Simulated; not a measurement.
# BaS: what the settings do to the optical spectrum

How far do the settings move the optical read-outs of BaS?

Method: DFT, PBE, plane-wave PAW, default files, scalar-relativistic, independent-particle optical response without local fields.

### 1. The starting structure

It takes space group Fm-3m (No. 225, cubic). The conventional cell has a = 6.388 Å, b = 6.388 Å, c = 6.388 Å, α = 90.00°, β = 90.00°, γ = 90.00°. Ba has 6 S at 3.19 Å nearest. S has 6 Ba at 3.19 Å nearest. Farther neighbours and most contacts between anions are not listed.

As a file:

```cif
data_structure
_symmetry_space_group_name_H-M 'Fm-3m'
_symmetry_Int_Tables_number 225
_cell_length_a 6.3875
_cell_length_b 6.3875
_cell_length_c 6.3875
_cell_angle_alpha 90.000
_cell_angle_beta 90.000
_cell_angle_gamma 90.000
_cell_volume 260.61
loop_
_atom_site_label
_atom_site_type_symbol
_atom_site_symmetry_multiplicity
_atom_site_Wyckoff_symbol
_atom_site_fract_x
_atom_site_fract_y
_atom_site_fract_z
_atom_site_occupancy
Ba1 Ba 4 a 0.00000 0.00000 0.00000 1
S1 S 4 b 0.50000 0.00000 0.00000 1
```

### 2. Spectrum

With the density converged, the vertical transitions are summed over the zone.

Contents of input.yaml:

```yaml
crystal:
  lattice:
    - [0.0, 3.19375, 3.19375]
    - [3.19375, 0.0, 3.19375]
    - [3.19375, 3.19375, 0.0]
  atoms:
    - { symbol: Ba, position: [0.0, 0.0, 0.0] }
    - { symbol: S, position: [0.5, 0.5, 0.5] }
kpoints:
  mp_grid: { grid: [6, 6, 6] }
scf:
  occupations: { method: fixed }
hamiltonian:
  xc: pbe
  pseudopotentials: { kind: paw }
output:
  optics:
    e_range: [0, 20]
    de: 0.05
    sigma: 0.1
    nscf_kmesh: { grid: [8, 8, 8] }
    bands: { spectra_wanted_up_to: 20 }
```

The run is started by

```
> dft run input.yaml --threads 4 --pin off --max-ram 8192MiB --backend cpu --events-out ev --progress --plain --runs-dir out
```

Numbers of over 12 decimals in the logs are rounded to 6 here.

Log:

```text
[...]
Crystal: 2 atoms, lattice volume = 65.153 Å³
Basis set: ecut = 420 eV, 1243 PW (Γ)
Bands: 12, of which v1, the nominal top of the filled ones, is band 8 counted from 1 (7 counted from 0)
[...]
Space group: Fm-3m (ITA 225), of the structure as read, at distance tolerance 4.0e-5 Å
k-points: 16 of 216
[...]
preconditioner: auto → none  [insulator: Δε(μ)=2.178 eV  Ē_g=11.940 eV  n_scr=14 (ndim 8)  ℏωp=17.2 eV  f_vac=0.000  ε∞_Penn≈3.1]
[...]
SCF 1 converged in 8 iterations: F = -6855.860812 eV  dr2 = 3.38e-12
[...]
SCF converged after 8 iterations
Free energy (F): -6855.860812 eV
[...]
Fermi energy:    5.790555 eV
[...]
(head of the table of spectra)
# eps_inf(xx yy zz) = 5.222760 5.222760 5.222760
# eps_inf_bands = all
# eps_inf_summed_bands(xx yy zz) = 5.210168 5.210168 5.210168
# eps_inf_completed(xx yy zz) = 5.222760 5.222760 5.222760
# k_sum = mesh_cells
# eps2_relative_error = 0.0036
# eps_inf_relative_error = 0.0037
# f_sum_n_eff(xx yy zz) = 14.821338 14.821338 14.821338 of n_electrons = 16.000000
# f_sum_n_eff_momentum_only(xx yy zz) = 15.186424 15.186424 15.186424
# n_bands = 35
# n_bands_set_by = photon_energy
# valid_up_to_ev = 21.176112
# evaluated_top_ev = 50.400000
# all_electron_strengths = true
# band_completion = completed
# lanczos_steps = 8
# wanted_up_to_ev = 20.000000
# change_inside_cells = 0.0002 (estimated)
```

Wall time 4.3 s (4 threads of AMD EPYC 9R14 (Zen 4), shared host); peak memory 0.7 GiB.

Numbers from this step:

- electronic dielectric constant ε∞, mean over x, y and z (by symmetry where fewer were run): 5.223
- absorption onset, first axis (α over 10⁴ cm⁻¹, or the direct gap if that lies higher): 2.311 eV
- main peak of Im epsilon, first axis: 6.630 eV
- photocurrent from vertical transitions in a film 500 nm thick on a perfect mirror (two passes), AM1.5G, no front reflection, all carriers collected: 8.683 mA/cm²
- least direct gap on the mesh: 2.311 eV
- bands summed: 35
- spectra valid up to: 21.18 eV
- program's estimate of the k-sum error in Im epsilon: 0.36 %
- electrons in the f-sum: 14.82

The Im ε, any direction has structure finer than the step of the table below, so its rows give means over 0.5 eV, whole bins alone (the curve runs from 0 to 20 eV). Peaks (eV: height): 5.85: 7.88, 6.65: 8.60, 7.50: 6.03, 17.55: 3.11.

Table of Im ε, any direction by photon energy; means over each step:

```
photon energy (eV)  Im ε, any direction
               1.5                    0
               2.0              0.00991
               2.5                 1.18
               3.0                 2.01
               3.5                 2.31
               4.0                 3.24
               4.5                 3.71
               5.0                 4.96
               5.5                 6.64
               6.0                 7.63
               6.5                 7.62
               7.0                 6.49
               7.5                 5.45
               8.0                 3.62
               8.5                 2.50
               9.0                 2.17
               9.5                 2.04
              10.0                 1.26
              10.5                0.830
              11.0                0.533
              11.5                0.432
              12.0                0.508
              12.5                 1.51
              13.0                 1.32
              13.5                 1.36
              14.0                 1.73
              14.5                 2.13
              15.0                 2.07
              15.5                 1.90
              16.0                 1.77
              16.5                 2.03
              17.0                 2.21
              17.5                 2.90
              18.0                 2.30
              18.5                 1.82
              19.0                 1.19
              19.5                0.825
```

### 3. Spin-orbit coupling

Spin-orbit coupling splits p, d and f bands, most on heavy atoms, and doubles the states to solve for.

This step: DFT, PBE, plane-wave PAW, default files, with spin-orbit coupling, independent-particle optical response without local fields.

Changes to input.yaml since step 2:

```diff
@@ -14,3 +14,6 @@
   xc: pbe
-  pseudopotentials: { kind: paw }
+  pseudopotentials: { kind: paw_fr }
+magnetization:
+  noncollinear: true
+  spin_orbit: true
 output:
```

Log:

```text
[...]
Crystal: 2 atoms, lattice volume = 65.153 Å³
Basis set: ecut = 420 eV, 1243 PW (Γ)
Bands: 24, of which v1, the nominal top of the filled ones, is band 16 counted from 1 (15 counted from 0)
[...]
k-points: 16 of 216
[...]
SCF 1 converged in 9 iterations: F = -6860.627959 eV  dr2 = 3.13e-13
[...]
SCF converged after 9 iterations
Magnetization: |M| = 0.0000 μB,  M = (+0.0000, +0.0000, +0.0000) μB
[...]
Free energy (F): -6860.627959 eV
[...]
Fermi energy:    5.835309 eV
[...]
(head of the table of spectra)
# eps_inf(xx yy zz) = 5.223091 5.223091 5.223091
# eps_inf_bands = all
# eps_inf_summed_bands(xx yy zz) = 5.210436 5.210436 5.210436
# eps_inf_completed(xx yy zz) = 5.223091 5.223091 5.223091
# k_sum = mesh_cells
# eps2_relative_error = 0.0043
# eps_inf_relative_error = 0.0037
# f_sum_n_eff(xx yy zz) = 14.819960 14.819960 14.819960 of n_electrons = 16.000000
# f_sum_n_eff_momentum_only(xx yy zz) = 15.169633 15.169633 15.169633
# n_bands = 70
# n_bands_set_by = photon_energy
# valid_up_to_ev = 21.144370
# evaluated_top_ev = 50.350000
# all_electron_strengths = true
# band_completion = completed
# lanczos_steps = 8
# wanted_up_to_ev = 20.000000
# change_inside_cells = 0.0001 (estimated)
```

Elapsed: 34 s, on 4 threads; peak memory 1.4 GiB.

This step gave:

```
absorption onset, first axis (α over 10⁴ cm⁻¹, or the direct gap if that lies higher)                                                               : 2.241 eV
main peak of Im epsilon, first axis                                                                                                                 : 6.628 eV
photocurrent from vertical transitions in a film 500 nm thick on a perfect mirror (two passes), AM1.5G, no front reflection, all carriers collected : 9.689 mA/cm²
least direct gap on the mesh                                                                                                                        : 2.230 eV
bands summed                                                                                                                                        : 70
spectra valid up to                                                                                                                                 : 21.14 eV
program's estimate of the k-sum error in Im epsilon                                                                                                 : 0.43 %
```

The Im ε has structure finer than the step of the table below, so its rows give means over 0.5 eV, whole bins alone (the curve runs from 0 to 20 eV). Peaks (eV: height): base run 5.85: 7.88, 6.65: 8.60, 7.50: 6.03, 17.55: 3.11; spin-orbit coupling 5.85: 7.90, 6.65: 8.56, 16.90: 2.46.

The runs together. Table of Im ε by photon energy; means over each step:

```
photon energy (eV)  base run  spin-orbit coupling
               1.5         0                    0
               2.0   0.00991               0.0291
               2.5      1.18                 1.16
               3.0      2.01                 2.00
               3.5      2.31                 2.33
               4.0      3.24                 3.24
               4.5      3.71                 3.72
               5.0      4.96                 4.94
               5.5      6.64                 6.63
               6.0      7.63                 7.63
               6.5      7.62                 7.58
               7.0      6.49                 6.48
               7.5      5.45                 5.47
               8.0      3.62                 3.62
               8.5      2.50                 2.53
               9.0      2.17                 2.17
               9.5      2.04                 2.06
              10.0      1.26                 1.26
              10.5     0.830                0.859
              11.0     0.533                0.554
              11.5     0.432                0.429
              12.0     0.508                0.505
              12.5      1.51                 1.55
              13.0      1.32                 1.59
              13.5      1.36                 1.58
              14.0      1.73                 1.75
              14.5      2.13                 2.01
              15.0      2.07                 1.90
              15.5      1.90                 1.90
              16.0      1.77                 1.84
              16.5      2.03                 1.99
              17.0      2.21                 2.32
              17.5      2.90                 2.03
              18.0      2.30                 1.99
              18.5      1.82                 1.55
              19.0      1.19                 1.50
              19.5     0.825                 1.22
```

ε∞ stays at 5.22, the least direct gap goes from 2.31 to 2.23 eV, the onset goes from 2.31 to 2.24 eV and the main peak stays at 6.63 eV, at 8.0 times the base run's time.

### 4. Outcome

```
electronic dielectric constant ε∞, mean over x, y and z (by symmetry where fewer were run) (independent particles)                                  : 5.22
absorption onset, first axis (α over 10⁴ cm⁻¹, or the direct gap if that lies higher)                                                               : 2.31 eV
main peak of Im epsilon, first axis                                                                                                                 : 6.63 eV
photocurrent from vertical transitions in a film 500 nm thick on a perfect mirror (two passes), AM1.5G, no front reflection, all carriers collected : 8.68 mA/cm²
```

**Reading.** ε∞ changes by under 1 % in “spin-orbit coupling”. Absorption passes 10⁴ cm⁻¹ from the direct gap on, 2.31 eV, inside the visible range. Excitons and phonon-assisted transitions are missing, and so are local fields; PBE gaps are as a rule too small, which pulls the onset down and ε∞ up. In the base run ε includes the program's bounded estimate of what the bands above those summed add. Spin-orbit coupling is left out of the base run although heavy atoms are present.

[Logs are printed without paths, hosts, clocks, repeated set-up lines and the standing remarks that a program may print on its own settings, such as how far it seeks lower states.]

[Hosts, paths, dates, database ids (printed as entryN), source tags and the programs' standing remarks are cut or masked in the printed files.]
